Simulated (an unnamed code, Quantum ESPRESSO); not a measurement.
# KI: heat capacity C_V against temperature, fitted and tested on a withheld row

System: KI, 1 K and 1 I in the cell, space group Pm-3m. Cell as run: a = 4.124, b = 4.124, c = 4.124 Å, angles 90.0, 90.0, 90.0°, 2 atoms.

Method: DFT LDA, scalar-relativistic, plane waves, JTH PAW pseudopotentials (Quantum ESPRESSO 7.5). Settings shared by all rows: cutoff 40 Ry, 6×6×6 k-mesh, fixed occupations, 2×2×2 q-mesh, acoustic sum rule “simple”, DOS mesh 11×11×11. These are harmonic frequencies at zero temperature: anharmonic shifts and linewidths and thermal expansion are left out. Spin-orbit coupling is left out, which can matter for the heavy elements here. The unnamed code's log warns that force constants on this k mesh are to be taken as unconverged, an error that the frequencies of both programs share. The q mesh stands for a supercell only 8.2 Å across, so branches between the solved wavevectors are rough.

Harmonic thermodynamic functions per atom, summed over the density of states scaled to three modes an atom; melting is ignored.

Computed values, one withheld:

| temperature (K) | heat capacity C_V (J/mol-atom/K) |
| --- | --- |
| 0 | 0.00 |
| 50 | 16.92 |
| 100 | 22.39 |
| 200 | ? |
| 300 | 24.64 |
| 400 | 24.77 |
| 500 | 24.83 |
| 600 | 24.87 |
| 700 | 24.89 |
| 800 | 24.90 |
| 900 | 24.91 |
| 1000 | 24.92 |

Q: What heat capacity C_V should the row at temperature = 200 K hold? Fit a suitable law to the other rows.

**Law.** At high temperature the harmonic heat capacity approaches 3R as C_V = 3R (1 − Θ²/20T² + b/T⁴), a parabola in 1/T², with Θ the second-moment Debye temperature. Only rows above 0.85 × 3R are used. In symbols, C_V = c0 + c1 w + c2 w², w = 10⁴/T², with heat capacity C_V in J/mol-atom/K.

**Fit.** Least squares on 9 rows gives c0 = 24.9452, c1 = -2.7886 and c2 = 0.23346.

| temperature (K) | w | computed | fit | computed − fit |
| --- | --- | --- | --- | --- |
| 100 | 1 | 22.39 | 22.390 | 0.000 |
| 300 | 0.11111 | 24.64 | 24.638 | 0.002 |
| 400 | 0.0625 | 24.77 | 24.772 | -0.002 |
| 500 | 0.04 | 24.83 | 24.834 | -0.004 |
| 600 | 0.027778 | 24.87 | 24.868 | 0.002 |
| 700 | 0.020408 | 24.89 | 24.888 | 0.002 |
| 800 | 0.015625 | 24.90 | 24.902 | -0.002 |
| 900 | 0.012346 | 24.91 | 24.911 | -0.001 |
| 1000 | 0.01 | 24.92 | 24.917 | 0.003 |

The intercept, 24.95, stands against 3R = 24.94 J/(mol K). From the linear term, Θ = √(−20 × 10⁴ c1 / c0) = 150 K.

**Prediction.** At temperature = 200 K, w = 0.25, so the law predicts 24.263 J/mol-atom/K. The computed value is 24.26 J/mol-atom/K, within one unit of its last digit of the prediction. The row lies between fitted rows, so this is an interpolation. The miss is of the size of the rounding of the printed values.

Measured cost of this study's runs, whether or not they are used above (LDA, KI, 2 atoms, k-mesh 6×6×6, cutoff 40 Ry), on shared hosts:

| program | run | q-mesh | hardware | wall time |
| --- | --- | --- | --- | --- |
| Quantum ESPRESSO's pw.x | SCF | – | 4 MPI ranks of Arm Neoverse V2 | 3.6 s |
| Quantum ESPRESSO's ph.x | phonons by linear response | 2×2×2 | 4 MPI ranks of Arm Neoverse V2 | 1.8 min |
| Quantum ESPRESSO's matdyn.x | phonon density of states | 2×2×2 | 1 thread of Arm Neoverse V2 | 0.86 s |

Each time is that of one step. Some steps read the files of earlier runs, which need not all be listed here.

[Hosts, paths, dates, database ids (printed as entryN), source tags and the programs' standing remarks are cut or masked in the printed files.]
